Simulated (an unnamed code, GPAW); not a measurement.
# Accuracy in the optics of BaPb2N2 (model structure), part 2 of 2

How far do the settings move the optical read-outs of BaPb2N2 (model structure)? The structure is a model built here, which may or may not match a known phase. The cell is first relaxed with the unnamed code.

GPAW 26.7.0; DFT, revPBE, plane-wave PAW (GPAW data sets), scalar-relativistic, RPA, optical limit.

So far. Step 6 (Fewer bands): The static polarisability goes from 7.19 to 6.78 Å. Step 7 (Local-field cutoff, 130 eV): The Im polarisability per area (base run) has a distinct peak at 6.71 eV. 

### Step 8. Broadening, 0.5 eV

The broadening is typed; it stands in for lifetimes and for the finite mesh, and it sets peak heights.

df.py

```python
from gpaw.response.df import DielectricFunction

df = DielectricFunction('full.gpw', frequencies={'type': 'nonlinear', 'domega0': 0.03, 'omega2': 8},
                        ecut=50,
                        eta=0.5,
                        nbands=53,
                        truncation='2D',
                        txt='df.txt')
for direction in ['x']:
    df.get_polarizability(xc='RPA', direction=direction, filename=f'df_{direction}.csv')
```

Launch:

```console
> OMP_NUM_THREADS=1 python df.py
```

Numbers of over 12 decimals in the logs are rounded to 6 here.

The log of the run:

```text
Using integrator: PointIntegrator
NonLinearFrequencyDescriptor(from 0.000 to 40.815 eV, 438 points)
Nonperiodic BCs:  [False False  True]
Using integrator: PointIntegrator
NonLinearFrequencyDescriptor(from 0.000 to 40.815 eV, 438 points)
Nonperiodic BCs:  [False False  True]

Calculating chi0 body with:
    Ground state adapter containing:
    Number of spins: 1
    Number of kpoints: 196
    Number of irreducible kpoints: 100
    Number of completely occupied states: 24
    Number of partially occupied states: 24

    Linear response parametrization:
    q_c: [0.0, 0.0, 0.0]
[...]
Calculating chi0 optical extensions with:
    Ground state adapter containing:
    Number of spins: 1
    Number of kpoints: 196
    Number of irreducible kpoints: 100
    Number of completely occupied states: 24
    Number of partially occupied states: 24

    Linear response parametrization:
    Number of frequency points: 438
    Planewave cutoff: 50.0
    Number of bands: 53
    Number of planewaves: 205
    Broadening (eta): 0.5
Integrating chi0 head and wings.

Symmetries of q_c:
    Direct symmetries (Uq -> q): 1
    Indirect symmetries (TUq -> q): 1
In total 2 allowed symmetries.

100 groups of equivalent kpoints. 48.979592% reduction.

Integral kind: spectral function wings
```

Numbers from this step:

```
static polarisability along x : 7.050 Å
```

The runs together. Table of absorbance of the free sheet by photon energy; read off at these points:

```csv
photon energy (eV),base run (%),"broadening, 0.5 eV (%)"
0.000,0,0
0.250,0.0113,0.0264
0.500,0.0480,0.111
0.750,0.121,0.272
1.000,0.260,0.553
1.250,0.564,1.03
1.500,1.39,1.83
1.750,2.76,2.96
2.000,4.43,4.37
2.250,5.09,6.19
2.500,9.69,8.78
2.750,14.2,11.6
3.000,17.7,13.9
3.179,19.0,15.0
3.250,18.8,15.3
3.500,17.7,15.8
3.750,16.9,16.0
4.000,18.6,16.3
4.112,18.1,16.4
4.250,17.9,16.4
4.500,17.6,16.0
4.750,16.0,15.4
5.000,14.5,14.8
5.250,14.4,14.6
5.500,14.6,14.7
5.750,16.1,15.0
5.969,17.9,15.1
6.000,17.8,15.0
6.250,15.2,14.1
6.500,12.6,12.8
6.750,10.8,11.6
7.000,9.80,10.6
7.250,8.88,9.83
7.500,8.78,9.25
7.750,8.06,8.71
8.000,7.25,8.22
8.250,6.79,7.93
8.500,7.60,7.90
8.750,7.80,7.88
9.000,7.57,7.76
9.250,7.43,7.60
9.500,7.36,7.42
9.750,7.12,7.15
10.000,6.43,6.80
```

The static polarisability goes from 7.19 to 7.05 Å.

### Step 9. Scissors of 1 eV

The gap is opened by hand; the transitions move up and the static response falls.

Edit df.py of step 8 so:

```diff
@@ -4,5 +4,6 @@
                         ecut=50,
-                        eta=0.5,
+                        eta=0.2,
                         nbands=53,
                         truncation='2D',
+                        eshift=1,
                         txt='df.txt')
```

Launch:

```console
> OMP_NUM_THREADS=1 python df.py
```

The log of the run:

```text
Using integrator: PointIntegrator
NonLinearFrequencyDescriptor(from 0.000 to 40.815 eV, 438 points)
Nonperiodic BCs:  [False False  True]
Using integrator: PointIntegrator
NonLinearFrequencyDescriptor(from 0.000 to 40.815 eV, 438 points)
Nonperiodic BCs:  [False False  True]

Calculating chi0 body with:
    Ground state adapter containing:
    Number of spins: 1
    Number of kpoints: 196
    Number of irreducible kpoints: 100
    Number of completely occupied states: 24
    Number of partially occupied states: 24

    Linear response parametrization:
    q_c: [0.0, 0.0, 0.0]
[...]
Calculating chi0 optical extensions with:
    Ground state adapter containing:
    Number of spins: 1
    Number of kpoints: 196
    Number of irreducible kpoints: 100
    Number of completely occupied states: 24
    Number of partially occupied states: 24

    Linear response parametrization:
    Number of frequency points: 438
    Planewave cutoff: 50.0
    Number of bands: 53
    Number of planewaves: 205
    Broadening (eta): 0.2
Integrating chi0 head and wings.

Symmetries of q_c:
    Direct symmetries (Uq -> q): 1
    Indirect symmetries (TUq -> q): 1
In total 2 allowed symmetries.

100 groups of equivalent kpoints. 48.979592% reduction.

Integral kind: spectral function wings
```

This step gave:

| Property | Result |
| --- | --- |
| static polarisability along x | 5.686 Å |

The sum runs over mesh points 0.14 Å⁻¹ apart with no interpolation, so peaks are partly noise of the mesh and static values carry its error.

The runs together. Absorbance of the free sheet against photon energy; read off at these points:

| photon energy (eV) | base run (%) | scissors of 1 eV (%) |
| --- | --- | --- |
| 0.000 | 0 | 0 |
| 0.250 | 0.0113 | 0.00449 |
| 0.500 | 0.0480 | 0.0184 |
| 0.750 | 0.121 | 0.0432 |
| 1.000 | 0.260 | 0.0819 |
| 1.250 | 0.564 | 0.140 |
| 1.500 | 1.39 | 0.227 |
| 1.750 | 2.76 | 0.364 |
| 2.000 | 4.43 | 0.599 |
| 2.250 | 5.09 | 1.09 |
| 2.500 | 9.69 | 2.37 |
| 2.750 | 14.2 | 4.35 |
| 3.000 | 17.7 | 6.56 |
| 3.179 | 19.0 | 6.66 |
| 3.250 | 18.8 | 7.25 |
| 3.500 | 17.7 | 13.1 |
| 3.750 | 16.9 | 18.4 |
| 4.000 | 18.6 | 22.2 |
| 4.156 | 17.9 | 23.5 |
| 4.250 | 17.9 | 23.2 |
| 4.500 | 17.6 | 21.7 |
| 4.750 | 16.0 | 20.5 |
| 5.000 | 14.5 | 22.2 |
| 5.250 | 14.4 | 21.3 |
| 5.500 | 14.6 | 20.7 |
| 5.750 | 16.1 | 18.8 |
| 5.969 | 17.9 | 17.1 |
| 6.000 | 17.8 | 17.0 |
| 6.250 | 15.2 | 16.8 |
| 6.500 | 12.6 | 17.0 |
| 6.750 | 10.8 | 18.5 |
| 7.000 | 9.80 | 20.3 |
| 7.250 | 8.88 | 17.3 |
| 7.500 | 8.78 | 14.4 |
| 7.750 | 8.06 | 12.3 |
| 8.000 | 7.25 | 11.2 |
| 8.250 | 6.79 | 10.1 |
| 8.500 | 7.60 | 9.94 |
| 8.750 | 7.80 | 9.11 |
| 9.000 | 7.57 | 8.18 |
| 9.250 | 7.43 | 7.63 |
| 9.500 | 7.36 | 8.48 |
| 9.750 | 7.12 | 8.69 |
| 10.000 | 6.43 | 8.41 |

The static polarisability goes from 7.19 to 5.69 Å.

### Step 10. Coarser mesh, 6×6×1

A change of the response mesh tests the sum over the zone.

This step: DFT, revPBE, plane-wave PAW (GPAW data sets), scalar-relativistic, bands at fixed density (GPAW 26.7.0).

nscf.py

```python
from ase.dft.bandgap import bandgap
from gpaw import GPAW, FermiDirac

calc = GPAW('gs.gpw').fixed_density(kpts={'size': (6, 6, 1), 'gamma': True}, nbands=59, convergence={'bands': 53},
                                    occupations=FermiDirac(0.001), txt='nscf.txt')
print('gap (eV)', bandgap(calc, output=None)[0])
print('direct gap (eV)', bandgap(calc, direct=True, output=None)[0])
calc.write('full.gpw', mode='all')
```

Launch:

```console
> OMP_NUM_THREADS=1 python nscf.py
```

The log of the run:

```text
Diagonalizing LCAO Hamiltonian
Converting LCAO to pw mode
convergence criteria:
- Maximum integral of absolute [eigenst]ate change: 4e-08 eV^2 / valence electron
maximum number of iterations: 150

SCF iterations
|iter     |      energy | eigst |  dens |
|iter:   1||             | +3.08 |       |
|iter:   2||             | +1.92 |       |
|iter:   3||             | +1.15 |       |
[...]
|iter:  13||             | -6.45 |       |
|iter:  14||             | -7.14 |       |
|iter:  15||             | -7.53c|       |
SCF steps: 15
  __  _  _
 | _ |_)|_||  |
 |__||  | ||/\| - 26.7.0

Versions:
  Python: 3.12.14
  ASE:    3.29.0
  Numpy:  2.5.5
  Scipy:  1.18.1
  Libxc:  7.0.0

Input parameters:
  mode=PW(ecut=450.000000),
  convergence={'bands': 53},
  gpts=array([ 20,  20, 108]),
  kpts=MonkhorstPack(size=(6, 6, 1), gamma=True),
  maxiter=150,
  nbands=59,
  occupations=Occupations(name='fermi-dirac', width=0.001, fixmagmom=False),
  parallel={},
  xc=XC(name='revPBE')

--- standard output ---
gap (eV) 1.076664
direct gap (eV) 1.076664
```

Numbers from this step:

- gap on the k-mesh: 1.077 eV

### Step 11. Dielectric function on the coarser mesh, 6×6×1

This step: DFT, revPBE, plane-wave PAW (GPAW data sets), scalar-relativistic, RPA, optical limit (GPAW 26.7.0).

Edit df.py of step 9 so:

```diff
@@ -7,3 +7,2 @@
                         truncation='2D',
-                        eshift=1,
                         txt='df.txt')
```

Launch:

```console
> OMP_NUM_THREADS=1 python df.py
```

The log of the run:

```text
Using integrator: PointIntegrator
NonLinearFrequencyDescriptor(from 0.000 to 40.815 eV, 438 points)
Nonperiodic BCs:  [False False  True]
Using integrator: PointIntegrator
NonLinearFrequencyDescriptor(from 0.000 to 40.815 eV, 438 points)
Nonperiodic BCs:  [False False  True]

Calculating chi0 body with:
    Ground state adapter containing:
    Number of spins: 1
    Number of kpoints: 36
    Number of irreducible kpoints: 20
    Number of completely occupied states: 24
    Number of partially occupied states: 24

    Linear response parametrization:
    q_c: [0.0, 0.0, 0.0]
[...]
Calculating chi0 optical extensions with:
    Ground state adapter containing:
    Number of spins: 1
    Number of kpoints: 36
    Number of irreducible kpoints: 20
    Number of completely occupied states: 24
    Number of partially occupied states: 24

    Linear response parametrization:
    Number of frequency points: 438
    Planewave cutoff: 50.0
    Number of bands: 53
    Number of planewaves: 205
    Broadening (eta): 0.2
Integrating chi0 head and wings.

Symmetries of q_c:
    Direct symmetries (Uq -> q): 1
    Indirect symmetries (TUq -> q): 1
In total 2 allowed symmetries.

20 groups of equivalent kpoints. 44.444444% reduction.

Integral kind: spectral function wings
```

This step gave:

- static polarisability along x: 7.838 Å

The sum runs over mesh points 0.32 Å⁻¹ apart with no interpolation, so peaks are partly noise of the mesh; over so small a direct gap single mesh points weigh heavily, so ε∞, n and their changes from run to run can be far off.

The runs together. Table of absorbance of the free sheet by photon energy; read off at these points:

```
photon energy (eV)  base run (%)  dielectric function on the coarser mesh, 6×6×1 (%)
             0.000             0                                                   0
             0.250        0.0113                                              0.0148
             0.500        0.0480                                              0.0641
             0.750         0.121                                               0.168
             1.000         0.260                                               0.388
             1.250         0.564                                               0.964
             1.500          1.39                                                2.99
             1.750          2.76                                                4.00
             2.000          4.43                                                3.51
             2.250          5.09                                                5.23
             2.500          9.69                                                11.6
             2.750          14.2                                                19.0
             2.938          16.8                                                20.6
             3.000          17.7                                                20.4
             3.179          19.0                                                17.7
             3.250          18.8                                                16.9
             3.500          17.7                                                14.5
             3.750          16.9                                                15.0
             4.000          18.6                                                17.4
             4.250          17.9                                                17.8
             4.500          17.6                                                17.2
             4.750          16.0                                                17.5
             5.000          14.5                                                15.4
             5.250          14.4                                                15.3
             5.500          14.6                                                15.3
             5.750          16.1                                                15.9
             5.969          17.9                                                18.6
             6.000          17.8                                                18.6
             6.250          15.2                                                14.7
             6.500          12.6                                                12.2
             6.750          10.8                                                9.71
             7.000          9.80                                                9.80
             7.250          8.88                                                9.23
             7.500          8.78                                                8.68
             7.750          8.06                                                7.77
             8.000          7.25                                                7.34
             8.250          6.79                                                6.84
             8.500          7.60                                                7.18
             8.750          7.80                                                7.99
             9.000          7.57                                                8.46
             9.250          7.43                                                8.22
             9.500          7.36                                                7.15
             9.750          7.12                                                6.78
            10.000          6.43                                                5.96
```

The static polarisability goes from 7.19 to 7.84 Å.

### Step 12. Result

Missteps, static runs and runs along another axis are left out of this table.

Results by setting:

```
no.                                             run  static polarisability along x (Å)
  1                        dielectric function, RPA                              7.191
  2                                     fewer bands                              6.780
  3                              broadening, 0.5 eV                              7.050
  4                                scissors of 1 eV                              5.686
  5  dielectric function on the coarser mesh, 6×6×1                              7.838
```

### Step 13. Outcome

```
static polarisability along x : 7.19 Å
```

The static polarisability moves most in “scissors of 1 eV” (-21 %), “dielectric function on the coarser mesh, 6×6×1” (+9 %) and “fewer bands” (-6 %). On the mesh the gap is 1.08 eV and the least direct gap 1.08 eV. Across the runs of step 12 the static polarisability along x runs from 5.69 Å (scissors of 1 eV) to 7.84 Å (dielectric function on the coarser mesh, 6×6×1). Excitons and phonon-assisted transitions are missing; revPBE gaps are as a rule too small, which pulls the onset down and the polarisability up, while the missing spin-orbit coupling works the other way with such heavy atoms. Spin-orbit coupling is left out although heavy atoms are present. The curves end at 10 eV, about where the summed bands run out. GPAW gives the polarisability directly, with the Coulomb interaction cut off across the sheet. The mesh misses the corner K of the hexagonal zone, so gaps read from it can be too wide where band edges lie there. In the base run the sum runs over mesh points 0.14 Å⁻¹ apart with no interpolation, so peaks are partly noise of the mesh; over so small a direct gap single mesh points weigh heavily, so ε∞, n and their changes from run to run can be far off.

[Machine, clock and banner lines and Python warnings are left out of the logs.]

[Logs are printed without paths, hosts, clocks, repeated set-up lines and the standing remarks that a program may print on its own settings, such as how far it seeks lower states.]

[Hosts, paths, dates, database ids (printed as entryN), source tags and the programs' standing remarks are cut or masked in the printed files.]
